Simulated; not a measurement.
## BaZrS3 (Pnma): a many-body input that goes wrong, and its mend

A first try at the G0W0 gap of BaZrS3 (Pnma), what the program said, and an input that works.

Method: G0W0 on PBE, plane waves, PAW.

## (1) The structure

It takes space group Pnma (No. 62, orthorhombic). The conventional cell has a = 7.046 Å, b = 9.975 Å, c = 7.062 Å, α = 90.00°, β = 90.00°, γ = 90.00°. Nearest to Ba lie 10 S at 3.14 to 3.96 Å. Zr has 6 S at 2.54 to 2.55 Å nearest. Nearest to S lie 2 Zr at 2.54 Å and 4 Ba at 3.14 to 3.96 Å. Nearest to S lie 2 Zr at 2.54 to 2.55 Å and 3 Ba at 3.15 to 3.44 Å. Farther neighbours and most contacts between anions are not listed.

Geometry: measured lattice cell, ions relaxed with PBE; the structure entry is the Materials Project's. The runs that relaxed it are not among those shown. Spin-orbit coupling is left out unless a step names it. The default PAW set here is soft_2. Its files were made with PBE.

## (2) First try

Contents of input.yaml:

```yaml
crystal:
  lattice:
    - [7.0463, 0.0, 0.0]
    - [0.0, 9.9753, 0.0]
    - [0.0, 0.0, 7.0625]
  atoms:
    - { symbol: Ba, position: [0.0463411111, 0.25, 0.0081900975] }
    - { symbol: Ba, position: [0.4536588889, 0.75, 0.5081900975] }
    - { symbol: Ba, position: [0.5463411111, 0.25, 0.4918099025] }
    - { symbol: Ba, position: [0.9536588889, 0.75, 0.9918099025] }
    - { symbol: Zr, position: [0.0, 0.0, 0.5] }
    - { symbol: Zr, position: [0.5, 0.0, 0.0] }
    - { symbol: Zr, position: [0.5, 0.5, 0.0] }
    - { symbol: Zr, position: [0.0, 0.5, 0.5] }
    - { symbol: S, position: [0.9943131868, 0.25, 0.5668202799] }
    - { symbol: S, position: [0.5056868132, 0.75, 0.0668202799] }
    - { symbol: S, position: [0.4943131868, 0.25, 0.9331797201] }
    - { symbol: S, position: [0.0056868132, 0.75, 0.4331797201] }
    - { symbol: S, position: [0.2103260493, 0.9653440677, 0.7886856955] }
    - { symbol: S, position: [0.2896739507, 0.0346559323, 0.2886856955] }
    - { symbol: S, position: [0.7103260493, 0.5346559323, 0.7113143045] }
    - { symbol: S, position: [0.7896739507, 0.4653440677, 0.2113143045] }
    - { symbol: S, position: [0.7896739507, 0.0346559323, 0.2113143045] }
    - { symbol: S, position: [0.7103260493, 0.9653440677, 0.7113143045] }
    - { symbol: S, position: [0.2896739507, 0.4653440677, 0.2886856955] }
    - { symbol: S, position: [0.2103260493, 0.5346559323, 0.7886856955] }
kpoints:
  mp_grid: { grid: [1, 1, 1] }
hamiltonian:
  xc: pbe
scf:
  occupations: { method: fixed }
gw:
  n_empty_bands: 806
  ecut_chi: 80
  qp_bands: [v4, c4]
  qp_kpoints: band_edges
  screening: { model: contour_deformation }
```

Run with:

```
dft run input.yaml --threads 3 --pin off --max-ram 92160MiB --backend cuda --events-out ev --progress --plain --runs-dir out --devices 1 --max-vram 13GiB
```

Numbers of over 12 decimals in the logs are rounded to 6 here.

The log of the run:

```text
GPUs: using 1 of 1 available (devices: 1).
Engine: dft, x86_64-unknown-linux-gnu
Pseudopotentials: kind: paw
Pseudopotential: Ba, paw, valence charge 10, recommended cutoff 420 eV (normal), Ba.paw
Pseudopotential: Zr, paw, valence charge 12, recommended cutoff 420 eV (normal), Zr.paw
Pseudopotential: S, paw, valence charge 6, recommended cutoff 420 eV (normal), S.paw
Functional definition: PBE
  parameter kappa = 0.804
  parameter beta = 0.066725
  exchange = pbe_x(kappa = kappa, mu = beta*pi^2/3)
  correlation = pbe_c(beta = beta)
device memory: the entry about to start is reckoned to put 2.2 GiB on a device that reports 27.2 GiB free (of which the cap on the GPU budget leaves the run 13.0 GiB)
GPU FFT provider: cuFFT
GPU libraries: cuBLAS 13.8.2, cuFFT 12.4.0, cuSOLVER 12.3.4
Crystal: 20 atoms, lattice volume = 496.416 Å³
Basis set: ecut = 420 eV, 9753 PW (Γ)
Bands: 100, of which v1, the nominal top of the filled ones, is band 80 counted from 1 (79 counted from 0)
Symmetry: 8 space group operations
Space group: Pnma (ITA 62), of the structure as read, at distance tolerance 7.9e-5 Å
k-points: 1
Non-local potential: Ba, projectors of the file, l = 0: 3, l = 1: 2, l = 2: 2, l = 3: 2
Non-local potential: Zr, projectors of the file, l = 0: 3, l = 1: 2, l = 2: 2, l = 3: 2
Non-local potential: S, projectors of the file, l = 0: 2, l = 1: 2, l = 2: 2
PAW form: soft (Blöchl's): semilocal exchange-correlation on the pseudo side does not see the compensation charge
PAW one-centre angular grid: Ba, 194 points (default); XC on 64 Gauss nodes
PAW one-centre angular grid: Zr, 590 points (default); XC on 64 Gauss nodes
PAW one-centre angular grid: S, 110 points (default); XC on 64 Gauss nodes
Initial density: superposition of atomic densities (neutral atoms: chi_scale 0, normalization atom), corrected by the library's trained network
Initial wavefunctions: pseudopotential atomic-orbital guess
GPU buffer pool allocated for 165888 grid points (all kernels)
GPU transforms: local potential and band sums: pruned to the plane-wave sphere, on 45×72×45
Functional: x = pbe(κ = 0.804, μ = 0.219515), c = pbe(β = 0.066725)
SCF iter   1: F=—  HF=-51388.812107 eV  |F-HF|=—  |Δ(HF+E_count)|=         —  Δρ=9.19e-3  dr2=8.40e-1  ethr=1.77e-3  ⟨swp⟩=4.0  Hψ=370  notcnv=0  defer=17
preconditioner: auto → Resta (q_TF=auto, 2.259 Å⁻¹)  ε∞=5.3  [insulator: Δε(μ)=0.973 eV  Ē_g=8.785 eV  n_scr=98 (ndim 8)  ℏωp=18.3 eV  f_vac=0.000  ε∞_Penn≈5.3]
SCF iter   2: F=—  HF=-51388.621346 eV  |F-HF|=—  |Δ(HF+E_count)|=   1.91e-1  Δρ=3.46e-3  dr2=5.95e-2  ethr=5.25e-4  ⟨swp⟩=3.0  Hψ=155  notcnv=0  defer=18
SCF iter   3: F=—  HF=-51388.618737 eV  |F-HF|=—  |Δ(HF+E_count)|=   2.61e-3  Δρ=1.63e-3  dr2=1.36e-2  ethr=3.72e-5  ⟨swp⟩=2.0  Hψ=118  notcnv=0  defer=18
SCF iter   4: F=—  HF=-51388.621002 eV  |F-HF|=—  |Δ(HF+E_count)|=   2.27e-3  Δρ=2.35e-4  dr2=3.69e-4  ethr=8.53e-6  ⟨swp⟩=2.0  Hψ=119  notcnv=0  defer=18
SCF iter   5: F=—  HF=-51388.621254 eV  |F-HF|=—  |Δ(HF+E_count)|=   2.52e-4  Δρ=4.94e-5  dr2=1.56e-5  ethr=2.31e-7  ⟨swp⟩=2.0  Hψ=164  notcnv=0  defer=17
SCF iter   6: F=—  HF=-51388.621266 eV  |F-HF|=—  |Δ(HF+E_count)|=   1.13e-5  Δρ=1.18e-5  dr2=1.18e-6  ethr=9.74e-9  ⟨swp⟩=2.0  Hψ=160  notcnv=0  defer=16
SCF iter   7: F=-51388.621267 eV  HF=-51388.621267 eV  |F-HF|=4.50e-8  |Δ(HF+E_count)|=   9.43e-7  Δρ=3.38e-6  dr2=8.78e-8  ethr=6.25e-11  ⟨swp⟩=13.0  Hψ=506  notcnv=0
SCF 1 converged in 7 iterations: F = -51388.621267 eV  dr2 = 8.78e-8
[...]
device memory: the entry about to start is reckoned to put 2.5 GiB on a device that reports 27.1 GiB free (of which the cap on the GPU budget leaves the run 13.0 GiB)
NSCF: frozen V_eff on 1 k-points
[...]
device memory: the entry about to start is reckoned to put 3.1 GiB on a device that reports 27.1 GiB free (of which the cap on the GPU budget leaves the run 13.0 GiB)
NSCF: frozen V_eff on 1 k-points
G₀W₀ screening: q 1/1
G₀W₀ self-energy: k 1/1
device memory: the entry about to start is reckoned to put 1.5 GiB on a device that reports 26.9 GiB free (of which the cap on the GPU budget leaves the run 13.0 GiB)
NSCF: frozen V_eff on 1 k-points
device memory: the entry about to start is reckoned to put 1.5 GiB on a device that reports 26.9 GiB free (of which the cap on the GPU budget leaves the run 13.0 GiB)
NSCF: frozen V_eff on 1 k-points
device memory: the entry about to start is reckoned to put 1.5 GiB on a device that reports 26.9 GiB free (of which the cap on the GPU budget leaves the run 13.0 GiB)
NSCF: frozen V_eff on 1 k-points
device memory: the entry about to start is reckoned to put 1.5 GiB on a device that reports 26.8 GiB free (of which the cap on the GPU budget leaves the run 13.0 GiB)
NSCF: frozen V_eff on 1 k-points
device memory: the entry about to start is reckoned to put 1.5 GiB on a device that reports 26.9 GiB free (of which the cap on the GPU budget leaves the run 13.0 GiB)
NSCF: frozen V_eff on 1 k-points
device memory: the entry about to start is reckoned to put 1.5 GiB on a device that reports 26.9 GiB free (of which the cap on the GPU budget leaves the run 13.0 GiB)
NSCF: frozen V_eff on 1 k-points
device memory: the entry about to start is reckoned to put 1.5 GiB on a device that reports 26.9 GiB free (of which the cap on the GPU budget leaves the run 13.0 GiB)
NSCF: frozen V_eff on 1 k-points
SCF converged after 7 iterations
Free energy (F): -51388.621267 eV
Harris-Foulkes:  -51388.621267 eV  (|F-HF|=4.50e-8)
Internal energy: -51388.621267 eV  (E = F + TS)
E sigma→0 (E₀):  -51388.621267 eV
Fermi energy:    7.572544 eV
--- Per-component energies (eV) ---
  E_band       = -739.036126
  E_kinetic    = 3316.269507
  E_local      = -6049.448608  (includes V_loc(G=0)·N_el)
  E_nonlocal   = 872.365388
  E_hartree    = 2008.487157
  E_xc         = -2501.386880
  E_vxc        = -2377.149885  (∫ρ·V_xc dr)
  E_paw        = -39919.007941  (= ΣΔE_a)
  E_vpaw       = -518.051629  (= ΣTr[D̂ρ^β])
  E_aug_tail   = 0.000107  (compensation charges beyond the density's cutoff)
  E_ewald      = -9115.899999
  E_smearing   = -0.000000  (= −TS)
  E_closure    = 0.000000  (closes the sum)
  Σ components = -51388.621267   (vs F -51388.621267, Δ=0.00e0)
--- Band table (eV) ---
  k-point 0: bands = [... 76 lower, 7.3538, 7.4455, 7.5302, 7.5725, 8.2958, 8.3612, 8.4288, 8.5445, ... 16 higher]
--- G₀W₀: contour deformation, 7 samples at zero and on the imaginary axis and 1 off it, 1 q-point, 806 empty bands' worth ---
  eigenvalues of the whole cell's RPA ε∞ on this k-mesh (on a slab, of 1 + 4πα/V) = 39.9443, 50.7733, 57.7424; static W/v taken at q = 0 is 0.019322
  gw.qp_kpoints: band_edges: 1 of 1 stored k-point solved, in 1 pass; an edge of the gap read off the rows below is read off those points alone
    ik  band        ε_KS         Σx   Σc(E_QP)       V_xc       Z   E_QP_lin       E_QP  E_QP is
     0    77      7.3538   -18.0049     2.8985   -14.9654  0.6877     7.2116     7.2128  root
     0    78      7.4455   -18.8104     3.0150   -15.6367  0.7012     7.2856     7.2868  root
     0    79      7.5302   -18.6352     2.7880   -15.7083  0.7149     7.3906     7.3913  root
     0    80      7.5725   -18.9405     3.0468   -15.7341  0.6994     7.4118     7.4130  root
     0    81      8.2958    -9.2822    -4.8651   -14.5137  0.7263     8.6678     8.6621  root
     0    82      8.3612    -9.4669    -5.0049   -14.8320  0.7070     8.7286     8.7214  root
     0    83      8.4288    -9.0005    -5.3262   -14.6946  0.6997     8.8060     8.7967  root
     0    84      8.5445    -9.6732    -4.9971   -15.0381  0.7085     8.9203     8.9123  root
```

Wall time 11 s (1 × NVIDIA H100 80GB HBM3 (shared by 6 runs) with 3 threads of AMD EPYC 7R13 (Zen 3), shared host); peak memory 1.5 GiB.

The column dr2 measures how far the density is from self-consistency, as an energy; F and HF (Harris–Foulkes) agree once it is small.

**Diagnosis.**

The run ended normally, though the input holds a fault or crude settings.

The fault: G0W0 on a mesh far too coarse. So few points can't sample the density or the screening, and the band edges may lie elsewhere in the zone.

It printed a gap of 1.25 eV, which is an artefact of the settings.

## (3) A better input

G0W0 replaces the xc potential by the self-energy, built once from these orbitals. Only a window of levels is corrected, while the sums run over the empty bands that the input names.

Changes to input.yaml since step 2:

```diff
@@ -27,3 +27,3 @@
 kpoints:
-  mp_grid: { grid: [1, 1, 1] }
+  mp_grid: { grid: [2, 2, 2] }
 hamiltonian:
@@ -33,4 +33,4 @@
 gw:
-  n_empty_bands: 806
-  ecut_chi: 80
+  n_empty_bands: 688
+  ecut_chi: 72
   qp_bands: [v4, c4]
```

The log of the run:

```text
GPUs: using 1 of 1 available (devices: 1).
[...]
GPU FFT provider: cuFFT
GPU libraries: cuBLAS 13.8.2, cuFFT 12.4.0, cuSOLVER 12.3.4
Crystal: 20 atoms, lattice volume = 496.416 Å³
Basis set: ecut = 420 eV, 9753 PW (Γ)
Bands: 100, of which v1, the nominal top of the filled ones, is band 80 counted from 1 (79 counted from 0)
Symmetry: 8 space group operations
[...]
k-points: 8
[...]
GPU buffer pool allocated for 165888 grid points (all kernels)
[...]
SCF iter   1: F=—  HF=-51395.106480 eV  |F-HF|=—  |Δ(HF+E_count)|=         —  Δρ=1.26e-3  dr2=4.12e-3  ethr=1.77e-3  ⟨swp⟩=4.9  Hψ=2933  notcnv=0  defer=124
[...]
SCF iter   6: F=-51395.109945 eV  HF=-51395.109944 eV  |F-HF|=8.18e-8  |Δ(HF+E_count)|=   9.28e-7  Δρ=3.82e-6  dr2=8.96e-8  ethr=6.25e-11  ⟨swp⟩=13.6  Hψ=4303  notcnv=0
SCF 1 converged in 6 iterations: F = -51395.109945 eV  dr2 = 8.96e-8
[...]
0    77      7.2541   -17.6826     2.4791   -14.9828  0.7150     7.0316     7.0334  root
     0    78      7.3457   -18.2162     2.3621   -15.6531  0.7265     7.1434     7.1447  root
     0    79      7.4207   -18.1634     2.2681   -15.7090  0.7289     7.2334     7.2345  root
     0    80      7.4865   -18.2969     2.3551   -15.7494  0.7270     7.2929     7.2941  root
     0    81      8.4560    -9.5662    -4.2578   -14.3628  0.7447     9.0047     8.9949  root
     0    82      8.5120   -10.0383    -4.1150   -14.6793  0.7400     9.0473     9.0379  root
     0    83      8.5916    -9.6035    -4.4102   -14.5620  0.7383     9.1511     9.1398  root
     0    84      8.7096    -9.8435    -4.4896   -14.9078  0.7366     9.2970     9.2843  root
[...]
7    81      9.5878   -10.6114    -4.4874   -15.6796  0.7256    10.1847    10.1686  root
     7    82      9.5878   -10.6114    -4.4874   -15.6796  0.7256    10.1847    10.1686  root
     7    83      9.5878   -10.6114    -4.4874   -15.6796  0.7256    10.1847    10.1686  root
     7    84      9.5878   -10.6114    -4.4874   -15.6796  0.7256    10.1847    10.1686  root
[key lines of the parts left out:]
SCF converged after 6 iterations
Free energy (F): -51395.109945 eV
Fermi energy:    7.486510 eV
```

Wall time 38 s (1 × NVIDIA H100 80GB HBM3 (shared by 6 runs) with 3 threads); peak memory 3 GiB; 64 s of CPU time.

Numbers from this step:

```yaml
bands_summed: 768
rpa_eps_infinity_on_this_mesh_eigenvalues: 11.59, 12.69, 14.83
plane_waves_in_the_screening_matrix: 673
q_points_in_the_mesh: 8
g0w0_gap_on_the_mesh: 1.701 eV
k_of_the_valence_top: 0, 0, 0
k_of_the_conduction_bottom: 0, 0, 0
starting_gap_on_the_mesh: 0.9695 eV
z_at_the_valence_top: 0.7270
z_at_the_conduction_bottom: 0.7447
least_direct_g0w0_gap_on_the_computed_points: 1.701 eV
```

The gap on the mesh goes from 0.97 eV to 1.70 eV, a correction of +0.73 eV. Between the two edge states, bare exchange in place of the xc potential would open the gap by 7.34 eV, and correlation takes back 6.61 eV.

## (4) Summary of results

```yaml
first_try: converged after 11 s
better_run: G0W0 gap on the mesh 1.70 eV (2×2×2 mesh, 688 empty bands, screening to 72 eV)
```

The second run differs in: mesh, empty bands and screening cutoff (eV). Bands and cutoff are finite, so the gap is not at the basis limit. The miss can reach some tenths of an eV and take either sign; the mesh is an error of its own. The 2×2×2 mesh is coarse for this cell (its supercell is 14 Å along the shortest edge). The RPA ε∞ on it, from the PBE start, is 11.59, 12.69 and 14.83; such meshes misread the long-range screening, most where the gap is narrow. The many-body steps are scalar-relativistic: spin-orbit coupling is not in them.

[Paths, hosts, dates, memory and timing lines, banners, echoed tables and standing remarks are left out of the program output.]

[Logs are printed without paths, hosts, clocks, repeated set-up lines and the standing remarks that a program may print on its own settings, such as how far it seeks lower states.]

[Runs of the session that timed out or met a known fault of the program may be left out.]

[Cells called generated may have been cut or substituted from an entry of the Crystallography Open Database or the Materials Project.]

[Hosts, paths, dates, database ids (printed as entryN), source tags and the programs' standing remarks are cut or masked in the printed files.]
